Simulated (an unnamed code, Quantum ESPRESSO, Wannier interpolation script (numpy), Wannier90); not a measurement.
# NiPt in the unnamed code and in Quantum ESPRESSO with Wannier90, part 2 of 2

Aim: run one cell of NiPt through two programs and see how far the Hall conductivities agree.

unnamed code, and Quantum ESPRESSO with Wannier90; PBE, plane waves, spinors with spin–orbit coupling; Wannier interpolation.

So far. Step 4 (Sums over the zone): On the meshes from coarse to fine the spin Hall component z:xy at 300 K reads 1574, 1573 and 1591 (hbar/e) S/cm. The last step changes it by about 1 %, so at the Fermi energy the sum has settled for this model. Step 5 (Self-consistent run, Quantum ESPRESSO): The run ends ferromagnetic, in the typed pattern.

## (7) Overlaps, projections and spin matrices

Level of this step: PBE plane-wave DFT on spinors with spin-orbit coupling, PseudoDojo norm-conserving fully relativistic potentials; Wannier functions (Quantum ESPRESSO).

Overlaps between neighbouring points give spreads and the position operator; the spin matrices serve the spin current.

The input, pw2wan.in:

```
&inputpp
  outdir = './tmp', prefix = 'w', seedname = 'w'
  write_mmn = .true., write_amn = .true., write_spn = .true., spn_formatted = .true.
/
```

The run is started by

```console
OMP_NUM_THREADS=1 mpirun -n 2 pw2wannier90.x -in pw2wan.in > pw2wannier90.out
```

Output:

```text
[excerpt: banner, timings and solver notes left out]
[banner, memory and clock lines left out]
     Reading nscf_save data
     ./tmp/w.save/
     IMPORTANT: XC functional enforced from input :
     Exchange-correlation= PBE
                           (   1   4   3   4   0   0   0)
     Any further DFT definition will be discarded
     Please, verify this is what you really want
     Reading collected, re-writing distributed wavefunctions
      Spin CASE ( non-collinear )
  Wannier mode is: standalone
  -----------------
  *** Reading nnkp
  -----------------
[...]
0.000000    0.000000    0.000000  1  1  1    1.000000
[... cut ...]
  *** Compute  A projections
  Number of local k points =      216
  AMN calculated
  ---------------
  *** Compute  M
  ---------------
  Number of local k points =      216
  MMN calculated
  ------------------
  *** Compute  Spin
  ------------------
  Number of local k points =      216
  SPIN calculated
  *** Orbital terms are not computed
  *** SHC terms are not computed
  ----------------
  *** Write bands
  ----------------
  *** Plot info is not printed
  *** Parity info is not printed
  ------------
  *** Stop pp
  ------------
     Internal routines:
     Internal routines:
```

Hardware: 2 MPI ranks of Arm Neoverse V2, shared host.

## (8) Wannier90

The subspace is chosen for smoothness across the zone with the frozen states kept; with no localisation steps the functions are the projections of the trial orbitals on that subspace.

The input, w.win:

```
num_wann = 36
num_bands = 74
exclude_bands = 1-16
dis_win_max = 67.02
dis_froz_max = 23.77
dis_num_iter = 100
dis_conv_tol = 1e-7
dis_mix_ratio = 0.8
num_iter = 0
conv_tol = 1e-6
conv_window = 4
num_print_cycles = 50
guiding_centres = true
spinors = true
spn_formatted = true
write_u_matrices = true
begin projections
f=0.000000,0.000000,0.000000:s;p;d
f=0.500000,0.500000,0.500000:s;p;d
end projections
begin unit_cell_cart
ang
 1.35359984 0.78150123 4.22964535
 -1.35359984 0.78150123 4.22964535
 0.00000000 -1.56300247 4.22964535
end unit_cell_cart
begin atoms_frac
Ni 0.00000000 0.00000000 0.00000000
Pt 0.50000000 0.50000000 0.50000000
end atoms_frac
mp_grid = 6 6 6
begin kpoints
 0.0000000000 0.0000000000 0.0000000000
 0.0000000000 0.0000000000 0.1666666667
 0.0000000000 0.0000000000 0.3333333333
 ... (the rest of the uniform mesh)
end kpoints
```

The run is started by

```console
OMP_NUM_THREADS=1 mpirun -n 2 wannier90.x w > wannier90.out
```

Output:

```text
[excerpt: banners, tables of k-points and intermediate centres left out]
                                    SYSTEM
                                    ------
                              Lattice Vectors (Ang)
                    a_1     1.353600   0.781501   4.229645
                    a_2    -1.353600   0.781501   4.229645
                    a_3     0.000000  -1.563002   4.229645
                   Unit Cell Volume:      26.84573  (Ang^3)
                        Reciprocal-Space Vectors (Ang^-1)
                    b_1     2.320917   1.339982   0.495170
[...]
 All done: wannier90 exiting
```

Hardware: 2 MPI ranks.

Read from the output:

```yaml
gauge_invariant_spread: 23.25 Å²
diagonal_spread: 6.66e-4 Å²
off_diagonal_spread: 18.51 Å²
total_spread: 41.76 Å²
```

Interpolated by postw90 (geninterp) along a path through the zone, the model misses the run's bands near the Fermi energy by 5.6 meV r.m.s. (76 meV at most).

## (9) Berry-phase sums

The same sums are made on Wannier90's model.

A script takes Wannier90's subspace and gauge as they are, with no iterations of its own, and reads the exact spin matrices. Pairs of states closer than 0.02 eV are damped in the spin and orbital sums (the key broadening serves the optics alone). Meshes are rounded to multiples of the Wannier mesh, and the results are averaged over the point group, which imposes its zeros and equalities. Vectors are given as (σ_yz, σ_zx, σ_xy). The axis is that of the majority spin, which the programs print as a positive magnetization (up less down electrons); the magnetic moment of electrons points against their spin, so papers that count along it give the other sign.

The input, berry.in:

```
seed = w
model = wannier90
reduce_mesh = true
fermi_energy = 20.76791
temperature = 300
threads = 2
electrons = 20
moments = 0.000 -0.000 0.800  -0.000 -0.000 0.214
meshes = 18 18 18  36 36 36  54 54 54
outer_window = 10.76 67.02
frozen_window = 10.76 23.77
broadening = 0.2
plane = -0.5 -0.5 -0.0  1 0 0  0 1 0
plane_points = 61
node_window = 0.2
node_mesh = 14
```

The run is started by

```console
python berry.py berry.in
```

Output:

```text
Wannier interpolation of Berry-phase quantities

 bands 74, functions 36, k-points 216 (6 6 6), neighbours 8
 states in the outer window: 68 to 73; frozen: 20 to 24
 subspace: Omega_I = 23.2457 A^2 [...]; least singular value of the projections 1.27e-01; [...]; share on the trial orbitals 0.9822
 total spread 41.7593 A^2
   n      centre (A)                     spread (A^2)
   1    0.0000    0.0000    0.0000     1.5429
   2    0.0000    0.0000    0.0000     1.5560
   3    0.0000    0.0000    0.0000     1.5776
   4    0.0000    0.0000    0.0000     1.5952
   5    0.0000    0.0000    0.0000     1.5494
   6    0.0000    0.0000    0.0000     1.5687
[...]
sums are averaged over 12 operations of the point group (6 with time reversal)
 Fermi level of the model for 20 electrons at 300 K: 20.7714 eV (+3 meV from the typed one)
 model ready after 10 s

 anomalous Hall conductivity at the Fermi level (S/cm)
   mesh            T = 0: yz          zx          xy    |  T: yz          zx          xy       seconds   points summed
   18   18   18          0.0         0.0       292.4  |         0.0         0.0       398.0       8.1      5832
   36   36   36          0.0         0.0       -21.1  |         0.0         0.0       243.5      10.4      6912
   54   54   54          0.0         0.0       -37.6  |         0.0         0.0       168.2      27.6     18360
 mesh 18 18 18: spin Hall z:xy x:yz y:zx    1553.4    2264.3     850.0; orbital    1112.0     699.7    2126.7; Nernst   0.000   0.000  -4.646
 mesh 36 36 36: spin Hall z:xy x:yz y:zx    1565.2    2077.6     648.3; orbital    1103.6     615.8    2208.7; Nernst   0.000   0.000  -2.438
 mesh 54 54 54: spin Hall z:xy x:yz y:zx    1559.3    2220.6     744.9; orbital    1070.5     706.5    2222.3; Nernst   0.000   0.000  -3.746
 largest part removed by the averaging on the shifted mesh 18 18 18 (noise of model and mesh): ahc 216, shc 101, ohc 148

 at the Fermi level, T = 300 K: states below 19.999, density of states 3.158 /eV a cell
 anomalous Nernst conductivity yz zx xy (A/(m K)):     0.000     0.000    -3.746
 plasma energies xx yy zz (eV):    6.183    6.183    4.999
 spin moment of the model (muB):    0.000    0.000    0.982
 orbital moment about the atoms (muB):   0.0000   0.0000   0.1064
 spin Hall conductivity ((hbar/e) S/cm); rows current, columns field
   x      -271.1        0.0        0.0
             0.0      271.1     2220.6
             0.0     -744.9        0.0
   y         0.0      271.1    -2220.6
           271.1        0.0        0.0
           744.9        0.0        0.0
   z         0.0     1559.3        0.0
         -1559.3        0.0        0.0
             0.0        0.0        0.0
 orbital (atom-centred) Hall conductivity ((hbar/e) S/cm); rows current, columns field
   x      -880.4        0.0        0.0
             0.0      880.4      706.5
             0.0    -2222.3        0.0
   y         0.0      880.4     -706.5
           880.4        0.0        0.0
          2222.3        0.0        0.0
   z         0.0     1070.5        0.0
         -1070.5        0.0        0.0
             0.0        0.0        0.0
[...]
curvature map on 61 x 61 points: largest |Omega| x y z (A^2)       96.7      317.6      216.2

 touching points of neighbouring bands within 0.2 eV: 40 found (20 s; the search isn't exhaustive)
    k (fractional)              lower band  E-EF (eV)  Chern number
   0.0101   0.0101   0.0101       20      -0.168 line or unresolved
   0.1913  -0.3765   0.1913       18      -0.057 line or unresolved
  -0.3765   0.1913   0.1913       18      -0.057 line or unresolved
   0.1913   0.1913  -0.3765       18      -0.057 line or unresolved
   0.3765  -0.1913  -0.1913       18      -0.057 line or unresolved
  -0.1913   0.3765  -0.1913       18      -0.057 line or unresolved
  -0.1913  -0.1913   0.3765       18      -0.057 line or unresolved
   0.0288   0.0288   0.0288       21      -0.172       +1
   0.0267   0.0267  -0.3280       21      -0.028       +1
   0.0267  -0.3280   0.0267       21      -0.028       +1
  -0.3280   0.0267   0.0267       21      -0.028       +1
  -0.1707   0.3866   0.3894       17      -0.060 line or unresolved
   0.3866   0.3894  -0.1707       17      -0.060 line or unresolved
   0.3866  -0.1707   0.3894       17      -0.060 line or unresolved
  -0.3186   0.0483  -0.1010       21       0.088 line or unresolved
   0.0483  -0.3186  -0.1010       21       0.088 line or unresolved
   0.0483  -0.1010  -0.3186       21       0.088 line or unresolved
  -0.1010   0.0483  -0.3186       21       0.088 line or unresolved
  -0.1010  -0.3186   0.0483       21       0.088 line or unresolved
  -0.3186  -0.1010   0.0483       21       0.088 line or unresolved
  -0.0483   0.3186   0.1010       21       0.088 line or unresolved
   0.3186  -0.0483   0.1010       21       0.088 line or unresolved
   0.3186   0.1010  -0.0483       21       0.088 line or unresolved
   0.1010   0.3186  -0.0483       21       0.088 line or unresolved
   0.1010  -0.0483   0.3186       21       0.088 line or unresolved
  -0.0483   0.1010   0.3186       21       0.088 line or unresolved
   0.1107  -0.3991  -0.4088       17       0.033       +1
  -0.3991   0.1107  -0.4088       17       0.033       +1
  -0.3991  -0.4088   0.1107       17       0.033       +1
  -0.0034  -0.0034   0.4047       19      -0.020 line or unresolved
  -0.0034   0.4047  -0.0034       19      -0.020 line or unresolved
   0.4047  -0.0034  -0.0034       19      -0.020 line or unresolved
  -0.4476  -0.3723  -0.0342       20       0.110       +1
  -0.3723  -0.0342  -0.4476       20       0.110       +1
  -0.0342  -0.3723  -0.4476       20       0.110       +1
   0.4470   0.4470  -0.3458       22      -0.126       -1
  -0.3458   0.4470   0.4470       22      -0.126       -1
   0.4470  -0.3458   0.4470       22      -0.126       -1
   0.3629   0.3922  -0.1055       16      -0.196       -1
   0.3922  -0.1055   0.3629       16      -0.196       -1

 done after 86 s
```

It took 86 s on 2 threads; peak memory 0.74 GiB.

The model follows the run's bands within 1.5 eV of the Fermi energy to 5.6 meV r.m.s. and 76 meV at worst, inside the 50 and 400 meV that were set as limits.

On the meshes from coarse to fine the Hall conductivity along the spin axis at 300 K reads 398, 243 and 168 S/cm. The last step changes it by about 45 %, so the sum is not converged.

On the meshes from coarse to fine the spin Hall component z:xy at 300 K reads 1553, 1565 and 1559 (hbar/e) S/cm. The last step changes it by under 1 %, so at the Fermi energy the sum has settled for this model.

## (10) The two chains compared

Potentials: norm-conserving in the unnamed code, norm-conserving in Quantum ESPRESSO (the same PseudoDojo files). Cutoffs 1070 and 1129.3 eV, self-consistent meshes 9×9×9 and 9×9×9, smearing 0.05 and 0.136 eV.

```csv
quantity,unnamed code,Quantum ESPRESSO
Hall conductivity along the spin axis (S/cm),196,168
spin Hall conductivity ((hbar/e) S/cm),1591,1559
"miss along the path near the Fermi energy, r.m.s. (eV)",0.003152,0.0056
```

The runs together. Table of anomalous Hall conductivity by shift of the Fermi energy, zero at the neutral filling:

```
shift of the Fermi energy (eV)  unnamed (S/cm)  Quantum ESPRESSO (S/cm)
                         -1.50           -879                     -876
                         -1.35           -482                     -571
                         -1.20           -371                     -370
                         -1.05           -697                     -659
                         -0.95           -936                    -1027
                         -0.80          -2506                    -2459
                         -0.65          -1447                    -1419
                         -0.50          -1061                    -1077
                         -0.35           -768                     -755
                         -0.20           -249                     -361
                         -0.05           61.8                     14.5
                          0.00            196                      168
                          0.05            422                      472
                          0.20            383                      280
                          0.35            729                      712
                          0.50            740                      762
                          0.65            646                      658
                          0.80            361                      369
                          0.95            226                      229
                          1.05            189                      191
                          1.20            149                      152
                          1.35            129                      127
                          1.50           88.1                     90.1
```

## (11) Outcome

```
Hall conductivity along the spin axis, unnamed          : 196 S/cm
Hall conductivity along the spin axis, Quantum ESPRESSO : 168 S/cm
spin Hall conductivity, unnamed                         : 1591 (hbar/e) S/cm
spin Hall conductivity, Quantum ESPRESSO                : 1559 (hbar/e) S/cm
```

What this shows: The Hall conductivities, 196 and 168, differ by 14 % of the larger, which lies inside the last mesh step of the sums (78), so no difference between the programs is shown. The spin Hall conductivities, 1591 and 1559, differ by 2.0 % of the larger. In doubt for the unnamed code: the Hall value (not converged in the mesh; on the coarsest mesh the averaging over the point group removed a part that isn't small against it). A shift of the Fermi energy by ±0.1 eV moves the largest component of the unnamed-code model between 61.8 and 570 S/cm, so doping, disorder or another functional can change it much. In doubt for Quantum ESPRESSO: the Hall value (not converged in the mesh; on the coarsest mesh the averaging over the point group removed a part that isn't small against it). Over the scan the two curves (xy) lie furthest apart at a shift of -0.15 eV (101 against -60.9), which is 6.4 % of the larger curve's peak. Both models are summed by one script on like meshes, so this tests the states and the Wannier functions, not the sum. The spin operators differ too: projected for the unnamed code, exact for Quantum ESPRESSO. postw90, at 0 K, on coarse meshes and at the typed Fermi energy, gives a Hall vector of (0, 0, -160) S/cm on 14×14×14; sums at 0 K on such meshes scatter widely, and this one lies far from the dense value. The self-consistent runs give net moments of 0.95 and 0.96 μB a cell. In the results only the spin Hall component with the spin along the moments is given; where spin–orbit splittings are small, it also hangs on the damping of close pairs (0.02 eV here). Only the intrinsic part is computed; wherever there are carriers, scattering adds side-jump and skew parts of either sign. The typed magnetic state was kept; it was not shown to be the lowest, and a real sample may order otherwise. The cell comes from a database of computed structures and need not be a phase that has been made.

[Logs and program files are shortened in this print: banners, set-up blocks, solver, clock and traceback lines can be left out without a mark of their own.]

[Logs are printed without paths, hosts, clocks, repeated set-up lines and the standing remarks that a program may print on its own settings, such as how far it seeks lower states.]

[Hosts, paths, dates, database ids (printed as entryN), source tags and the programs' standing remarks are cut or masked in the printed files.]

[Where a cell is said to come from a database of computed structures, the database is the Materials Project.]

[Lattice constants of own cells that a recipe calls measured were typed without a cited source.]

[This study's Quantum ESPRESSO runs used version 7.5.]
